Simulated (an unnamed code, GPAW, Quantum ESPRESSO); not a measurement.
# Monolayer T-HfS2: surface electronic structure, part 4 of 8

Aim: the bands that angle-resolved photoemission would see on monolayer T-HfS2, and the vacuum level.

unnamed code, Quantum ESPRESSO 7.5 and GPAW 26.7.0; DFT, PBE, plane-wave PAW, default files, scalar-relativistic (the session's first sound run).

So far, gap on the k-mesh (eV): step 2 (the crystal that the slab is cut from) 1.19.

### 6. The same cell in Quantum ESPRESSO

This step: DFT, PBE, plane waves, ultrasoft GBRV pseudopotentials, scalar-relativistic (Quantum ESPRESSO 7.5).

The main run's cell is run in Quantum ESPRESSO, with other potentials, to see which digits hang on the program.

Input file scf.in:

```
&control
  calculation = 'scf'
  prefix = 'pes'
  outdir = './tmp'
  pseudo_dir = './pp'
  tprnfor = .true.
/
&system
  ibrav = 0
  nat = 3
  ntyp = 2
  ecutwfc = 40.0
  ecutrho = 200.0
  occupations = 'smearing'
  nbnd = 20
  smearing = 'fd'
  degauss = 0.00147
/
&electrons
  conv_thr = 1.8e-08
  mixing_beta = 0.3
  electron_maxstep = 120
  mixing_mode = 'local-TF'
/
ATOMIC_SPECIES
S 32.0600 s_pbe_v1.4.uspp.F.UPF
Hf 178.4900 hf_pbe_v1.uspp.F.UPF
CELL_PARAMETERS angstrom
 3.639664180 0.000000000 0.000000000
 -1.819832090 3.152041641 0.000000000
 0.000000000 0.000000000 17.858806214
ATOMIC_POSITIONS crystal
S 0.333333333 0.666666667 0.580896635
Hf 0.000000000 -0.000000000 0.500000000
S 0.666666667 0.333333333 0.419103365
K_POINTS automatic
12 12 1 0 0 0
```

On the command line:

```bash
> OMP_NUM_THREADS=1 mpirun -n 4 pw.x -nk 4 -in scf.in > scf.out
```

Output:

```text
Program PWSCF v.7.5 starts

     This program is part of the open-source Quantum ESPRESSO suite
     for quantum simulation of materials; please cite
         "P. Giannozzi et al., J. Phys.:Condens. Matter 21 395502 (2009);
         "P. Giannozzi et al., J. Phys.:Condens. Matter 29 465901 (2017);
         "P. Giannozzi et al., J. Chem. Phys. 152 154105 (2020);
          URL
     in publications or presentations arising from this work. More details at

     Parallel version (MPI & OpenMP), running on       4 processor cores
     Number of MPI processes:                 4
     Threads/MPI process:                     1

     MPI processes distributed on     1 nodes
     365314 MiB available memory on the printing compute node when the environment starts

     Current dimensions of program PWSCF are:
     Max number of different atomic species (ntypx) = 10
     Max number of k-points (npk) =  40000
     Max angular momentum in pseudopotentials (lmaxx) =  4
     Message from routine setup:
     using ibrav=0 with symmetry is DISCOURAGED, use correct ibrav instead

     K-points division:     npool     =       4
     Subspace diagonalization in iterative solution of the eigenvalue problem:
     a serial algorithm will be used

     G-vector sticks info
     --------------------
     sticks:   dense  smooth     PW     G-vecs:    dense   smooth      PW
     Sum         649     511    163                66079    47145    7821

     Using Slab Decomposition

     bravais-lattice index     =            0
     lattice parameter (alat)  =       6.8780  a.u.
     unit-cell volume          =    1382.6183 (a.u.)^3
     number of atoms/cell      =            3
     number of atomic types    =            2
     number of electrons       =        24.00
     number of Kohn-Sham states=           20
     kinetic-energy cutoff     =      40.0000  Ry
     charge density cutoff     =     200.0000  Ry
     scf convergence threshold =      1.8E-08
     mixing beta               =       0.3000
     number of iterations used =            8  local-TF  mixing
     Exchange-correlation= SLA  PW   PBE  PBE
                           (   1   4   3   4   0   0   0)

     celldm(1)=   6.877968  celldm(2)=   0.000000  celldm(3)=   0.000000
     celldm(4)=   0.000000  celldm(5)=   0.000000  celldm(6)=   0.000000

     crystal axes: (cart. coord. in units of alat)
               a(1) = (   1.000000   0.000000   0.000000 )
               a(2) = (  -0.500000   0.866025   0.000000 )
               a(3) = (   0.000000   0.000000   4.906718 )

     reciprocal axes: (cart. coord. in units 2 pi/alat)
               b(1) = (  1.000000  0.577350 -0.000000 )
               b(2) = (  0.000000  1.154701  0.000000 )
               b(3) = (  0.000000 -0.000000  0.203802 )

     PseudoPot. # 1 for S  read from file:
     ./pp/s_pbe_v1.4.uspp.F.UPF
     Pseudo is Ultrasoft + core correction, Zval =  6.0
     Generated by new atomic code, or converted to UPF format
     Using radial grid of  907 points,  6 beta functions with:
                l(1) =   0
                l(2) =   0
                l(3) =   1
                l(4) =   1
                l(5) =   2
                l(6) =   2
     Q(r) pseudized with  8 coefficients,  rinner =    1.300   1.300   1.300
                                                       1.300   1.300

     PseudoPot. # 2 for Hf read from file:
     ./pp/hf_pbe_v1.uspp.F.UPF
     Pseudo is Ultrasoft + core correction, Zval = 12.0
     Generated by new atomic code, or converted to UPF format
     Using radial grid of  921 points,  8 beta functions with:
                l(1) =   0
                l(2) =   0
                l(3) =   0
                l(4) =   1
                l(5) =   1
                l(6) =   2
                l(7) =   2
                l(8) =   3
     Q(r) pseudized with  6 coefficients,  rinner =    1.200   1.200   1.200
                                                       1.200   1.200   1.200
                                                       1.200

     atomic species   valence    mass     pseudopotential
     S                 6.00    32.06000     S ( 1.00)
     Hf               12.00   178.49000     Hf( 1.00)

     12 Sym. Ops., with inversion, found

   Cartesian axes

     site n.     atom                  positions (alat units)
         1        S      tau(   1) = (  -0.0000000   0.5773503   2.8502960  )
         2        Hf     tau(   2) = (   0.0000000   0.0000000   2.4533591  )
         3        S      tau(   3) = (   0.5000000   0.2886751   2.0564221  )

     number of k points=    19  Fermi-Dirac smearing, width (Ry)=  0.0015
                       cart. coord. in units 2pi/alat
        k(    1) = (   0.0000000   0.0000000   0.0000000), wk =   0.0138889
        k(    2) = (   0.0000000   0.0962250   0.0000000), wk =   0.0833333
        k(    3) = (   0.0000000   0.1924501   0.0000000), wk =   0.0833333
        k(    4) = (   0.0000000   0.2886751   0.0000000), wk =   0.0833333
        k(    5) = (   0.0000000   0.3849002   0.0000000), wk =   0.0833333
        k(    6) = (   0.0000000   0.4811252   0.0000000), wk =   0.0833333
        k(    7) = (   0.0000000  -0.5773503   0.0000000), wk =   0.0416667
        k(    8) = (   0.0833333   0.1443376   0.0000000), wk =   0.0833333
        k(    9) = (   0.0833333   0.2405626   0.0000000), wk =   0.1666667
        k(   10) = (   0.0833333   0.3367877   0.0000000), wk =   0.1666667
        k(   11) = (   0.0833333   0.4330127   0.0000000), wk =   0.1666667
        k(   12) = (   0.0833333   0.5292377   0.0000000), wk =   0.1666667
        k(   13) = (   0.1666667   0.2886751   0.0000000), wk =   0.0833333
        k(   14) = (   0.1666667   0.3849002   0.0000000), wk =   0.1666667
        k(   15) = (   0.1666667   0.4811252   0.0000000), wk =   0.1666667
        k(   16) = (   0.1666667   0.5773503   0.0000000), wk =   0.0833333
        k(   17) = (   0.2500000   0.4330127   0.0000000), wk =   0.0833333
        k(   18) = (   0.2500000   0.5292377   0.0000000), wk =   0.1666667
        k(   19) = (   0.3333333   0.5773503   0.0000000), wk =   0.0277778

     Dense  grid:    66079 G-vectors     FFT dimensions: (  32,  32, 160)

     Smooth grid:    47145 G-vectors     FFT dimensions: (  27,  27, 135)

     Check: negative core charge=   -0.000015

     Initial potential from superposition of free atoms

     starting charge      21.9999, renormalised to      24.0000

     negative rho (up, down):  1.136E-01 0.000E+00
[...]
total energy              =    -207.51079271 Ry
     estimated scf accuracy    <       0.00000687 Ry

     iteration #  9     ecut=    40.00 Ry     beta= 0.30
     Davidson diagonalization with overlap
     ethr =  2.86E-08,  avg # of iterations =  3.9

     negative rho (up, down):  1.111E-01 0.000E+00

     total energy              =    -207.51079581 Ry
     estimated scf accuracy    <       0.00002108 Ry

     iteration # 10     ecut=    40.00 Ry     beta= 0.30
     Davidson diagonalization with overlap
     ethr =  2.86E-08,  avg # of iterations =  1.9

     negative rho (up, down):  1.111E-01 0.000E+00

     total energy              =    -207.51079267 Ry
     estimated scf accuracy    <       0.00000847 Ry

     iteration # 11     ecut=    40.00 Ry     beta= 0.30
     Davidson diagonalization with overlap
     ethr =  2.86E-08,  avg # of iterations =  2.0

     negative rho (up, down):  1.111E-01 0.000E+00

     total energy              =    -207.51079374 Ry
     estimated scf accuracy    <       0.00000085 Ry

     iteration # 12     ecut=    40.00 Ry     beta= 0.30
     Davidson diagonalization with overlap
     ethr =  3.56E-09,  avg # of iterations =  1.0

     negative rho (up, down):  1.110E-01 0.000E+00

     total energy              =    -207.51079339 Ry
     estimated scf accuracy    <       0.00000105 Ry

     iteration # 13     ecut=    40.00 Ry     beta= 0.30
     Davidson diagonalization with overlap
     ethr =  3.56E-09,  avg # of iterations =  2.0

     negative rho (up, down):  1.110E-01 0.000E+00

     total energy              =    -207.51079339 Ry
     estimated scf accuracy    <       0.00000023 Ry

     iteration # 14     ecut=    40.00 Ry     beta= 0.30
     Davidson diagonalization with overlap
     ethr =  9.57E-10,  avg # of iterations =  2.0

     negative rho (up, down):  1.110E-01 0.000E+00

     total energy              =    -207.51079336 Ry
     estimated scf accuracy    <       0.00000010 Ry

     iteration # 15     ecut=    40.00 Ry     beta= 0.30
     Davidson diagonalization with overlap
     ethr =  4.13E-10,  avg # of iterations =  2.0

     negative rho (up, down):  1.110E-01 0.000E+00

     End of self-consistent calculation

          k = 0.0000 0.0000 0.0000 (  5803 PWs)   bands (ev):

   -63.9015 -32.5585 -32.4496 -32.4496 -14.7615 -13.3661  -5.9814  -4.5630
    -4.5630  -2.8294  -1.9732  -1.9732   0.1351   0.1351   0.8772   3.0707
     3.6562   3.7900   3.7900   3.7968

          k = 0.0000 0.0962 0.0000 (  5846 PWs)   bands (ev):

   -63.9011 -32.5561 -32.4625 -32.4526 -14.6821 -13.3721  -5.8939  -4.7360
    -4.5213  -2.6623  -2.4725  -2.1678   0.1604   0.3821   1.0318   3.2193
     3.3232   3.7440   3.8189   3.9842

          k = 0.0000 0.1925 0.0000 (  5874 PWs)   bands (ev):

   -63.9000 -32.5494 -32.4974 -32.4605 -14.4588 -13.3878  -5.6608  -5.0416
    -4.4182  -3.4566  -2.5418  -2.4292   0.0076   0.8952   1.3881   2.9329
     3.6540   3.6962   4.1885   4.5127

          k = 0.0000 0.2887 0.0000 (  5884 PWs)   bands (ev):

   -63.8984 -32.5461 -32.5384 -32.4712 -14.1400 -13.4017  -5.5269  -5.1702
    -4.3226  -4.3177  -2.8521  -2.4749  -0.2543   1.4001   1.7443   3.0780
     3.7820   4.2045   4.6915   5.1908

          k = 0.0000 0.3849 0.0000 (  5922 PWs)   bands (ev):

   -63.8969 -32.5914 -32.5306 -32.4819 -13.8280 -13.3753  -5.9372  -5.1382
    -4.4330  -4.2892  -3.0011  -2.8100  -0.4763   1.7962   2.0357   3.7406
     4.0033   4.6091   5.0235   5.6229

          k = 0.0000 0.4811 0.0000 (  5918 PWs)   bands (ev):

   -63.8958 -32.6250 -32.5238 -32.4897 -13.6753 -13.2501  -6.4551  -5.0463
    -4.3215  -4.2158  -3.1445  -3.0242  -0.6064   2.0742   2.2079   4.2258
     4.2569   4.7052   4.9633   5.9086

          k = 0.0000-0.5774 0.0000 (  5926 PWs)   bands (ev):

   -63.8954 -32.6373 -32.5214 -32.4926 -13.6492 -13.1660  -6.6638  -4.9447
    -4.3432  -4.2064  -3.2251  -3.0180  -0.6500   2.1833   2.2364   4.3167
     4.3262   4.4885   5.4402   6.3617

          k = 0.0833 0.1443 0.0000 (  5843 PWs)   bands (ev):

   -63.9003 -32.5514 -32.4857 -32.4585 -14.5305 -13.3832  -5.7300  -4.9601
    -4.4625  -3.1168  -2.5401  -2.4660   0.3817   0.4094   1.3456   3.0619
     3.4378   3.6427   4.0786   4.3776

          k = 0.0833 0.2406 0.0000 (  5886 PWs)   bands (ev):

[...]
3.4356   4.0098   4.5415   4.9761

          k = 0.0833 0.3368 0.0000 (  5896 PWs)   bands (ev):

[...]
3.7525   4.6196   5.0899   5.6129

          k = 0.0833 0.4330 0.0000 (  5944 PWs)   bands (ev):

[...]
4.4232   4.8281   5.4819   5.5180

          k = 0.0833 0.5292 0.0000 (  5921 PWs)   bands (ev):

[...]
4.5847   4.8458   5.2992   6.4709

          k = 0.1667 0.2887 0.0000 (  5891 PWs)   bands (ev):

[...]
3.6210   4.5262   5.0863   5.5419

          k = 0.1667 0.3849 0.0000 (  5931 PWs)   bands (ev):

[...]
4.3205   5.1948   5.5828   5.9880

          k = 0.1667 0.4811 0.0000 (  5918 PWs)   bands (ev):

[...]
4.8306   5.2507   5.7901   6.1447

          k = 0.1667 0.5774 0.0000 (  5899 PWs)   bands (ev):

   -63.8950 -32.6210 -32.5223 -32.5193 -13.5235 -13.2135  -6.3438  -5.1785
    -4.3309  -4.1539  -3.8246  -3.3047   0.1723   1.9220   2.0041   3.6961
     4.6603   5.4405   5.6230   7.0103

          k = 0.2500 0.4330 0.0000 (  5937 PWs)   bands (ev):

   -63.8954 -32.6014 -32.5302 -32.5206 -13.4345 -13.4033  -5.8940  -5.3284
    -4.6113  -4.0479  -4.0324  -3.1362   0.7046   1.1724   2.1594   3.3713
     4.7967   5.8009   5.9326   6.1598

          k = 0.2500 0.5292 0.0000 (  5910 PWs)   bands (ev):

   -63.8948 -32.6027 -32.5486 -32.5182 -13.4082 -13.2838  -5.9743  -5.3089
    -4.8814  -3.9995  -3.8598  -3.4348   0.6772   1.5442   1.9762   3.5897
     4.5490   5.8758   6.2679   6.7902

          k = 0.3333 0.5774 0.0000 (  5907 PWs)   bands (ev):

   -63.8946 -32.5795 -32.5795 -32.5171 -13.3201 -13.3201  -5.6659  -5.3516
    -5.3516  -3.7853  -3.7853  -3.7113   0.8517   1.6959   1.6959   3.9878
     3.9878   5.9852   7.2035   7.2038

     the Fermi energy is    -1.5343 ev

!    total energy              =    -207.51079340 Ry
     estimated scf accuracy    <          5.6E-09 Ry
     smearing contrib. (-TS)   =      -0.00000000 Ry
     internal energy E=F+TS    =    -207.51079340 Ry

     The total energy is F=E-TS. E is the sum of the following terms:
     one-electron contribution =    -622.93204971 Ry
     hartree contribution      =     311.26265159 Ry
     xc contribution           =     -92.63918395 Ry
     ewald contribution        =     196.79778867 Ry

     convergence has been achieved in  15 iterations

     negative rho (up, down):  1.110E-01 0.000E+00

     Forces acting on atoms (cartesian axes, Ry/au):

     atom    1 type  1   force =     0.00000000    0.00000000    0.00220114
     atom    2 type  2   force =     0.00000000   -0.00000000    0.00000000
     atom    3 type  1   force =     0.00000000    0.00000000   -0.00220114

     Total force =     0.003113     Total SCF correction =     0.000137

     XML data file, charge density, pseudopotentials, collected wavefunctions

     Called by init_run:

     Called by electrons:

     Called by c_bands:

     Called by *egterg:

     Called by h_psi:

     General routines

     Parallel routines

=------------------------------------------------------------------------------=
   JOB DONE.
=------------------------------------------------------------------------------=
```

Numbers from this step:

```
free energy       : -2823.3282 eV
Fermi energy      : -1.534 eV
gap on the k-mesh : 1.323 eV
```

### 7. Quantum ESPRESSO: planar potential

pp.x writes the bare plus Hartree potential and average.x takes its planar mean, whose flat part in the vacuum is the vacuum level.

Input file pp.in:

```
&inputpp
  prefix = 'pes'
  outdir = './tmp'
  filplot = 'v.dat'
  plot_num = 11
/
```

Input file average.in:

```
1
v.dat
1.0
400
3
3.779
```

On the command line:

```bash
> OMP_NUM_THREADS=1 pp.x -in pp.in > pp.out
> OMP_NUM_THREADS=1 average.x < average.in > average.out
```

Output:

```text
[banner, memory and clock lines left out]
Program POST-PROC v.7.5 starts

          URL

     ./tmp/pes.save/

     IMPORTANT: XC functional enforced from input :
     Exchange-correlation= PBE
                           (   1   4   3   4   0   0   0)
     Any further DFT definition will be discarded
     Please, verify this is what you really want

     G-vector sticks info

     Check: negative core charge=   -0.000015

     negative rho (up, down):  1.110E-01 0.000E+00

     Calling punch_plot, plot_num =  11
     Writing data to file  v.dat
     Message from routine chdens:
     namelist plot not found or invalid, exiting
```

Numbers from this step:

```
ionisation potential, upper face                                    : 6.420 eV
upper vacuum level less the lowest empty level (Kohn–Sham affinity) : 5.097 eV
ionisation potential, lower face                                    : 6.420 eV
```

From the valence-band maximum. Planar mean, electrostatic potential against z:

z (Å), planar mean, electrostatic potential (eV) and a bar from the least value:
```
      0.0       6.42 ##############################
      0.5       6.42 ##############################
      1.0       6.42 ##############################
      1.5       6.42 ##############################
      2.0       6.42 ##############################
      2.5       6.42 ##############################
      3.0       6.42 ##############################
      3.5       6.42 ##############################
      4.0       6.42 ##############################
      4.5       6.42 ##############################
      5.0       6.40 ##############################
      5.5       6.34 ##############################
      6.0       6.05 #############################
      6.5       4.62 ###########################
      7.0      -1.76 ##############
      7.5      -9.14 
      8.0      -6.14 ######
      8.5      -5.28 #######
      9.0      -4.82 ########
      9.5      -5.17 ########
     10.0      -7.41 ###
     10.5      -8.12 ##
     11.0       0.95 ###################
     11.5       5.27 ############################
     12.0       6.19 ##############################
     12.5       6.37 ##############################
     13.0       6.41 ##############################
     13.5       6.42 ##############################
     14.0       6.42 ##############################
     14.5       6.42 ##############################
     15.0       6.42 ##############################
     15.5       6.42 ##############################
     16.0       6.42 ##############################
     16.5       6.42 ##############################
     17.0       6.42 ##############################
     17.5       6.42 ##############################
```

(Continued in part 5 of 8.)

[Logs are printed without paths, hosts, clocks, repeated set-up lines and the standing remarks that a program may print on its own settings, such as how far it seeks lower states.]

[Hosts, paths, dates, database ids (printed as entryN), source tags and the programs' standing remarks are cut or masked in the printed files.]

[Maps of the electrostatic potential energy from the unnamed code leave out the sawtooth potential of an applied field or a dipole correction, so their vacuum need not be flat; work functions include it.]
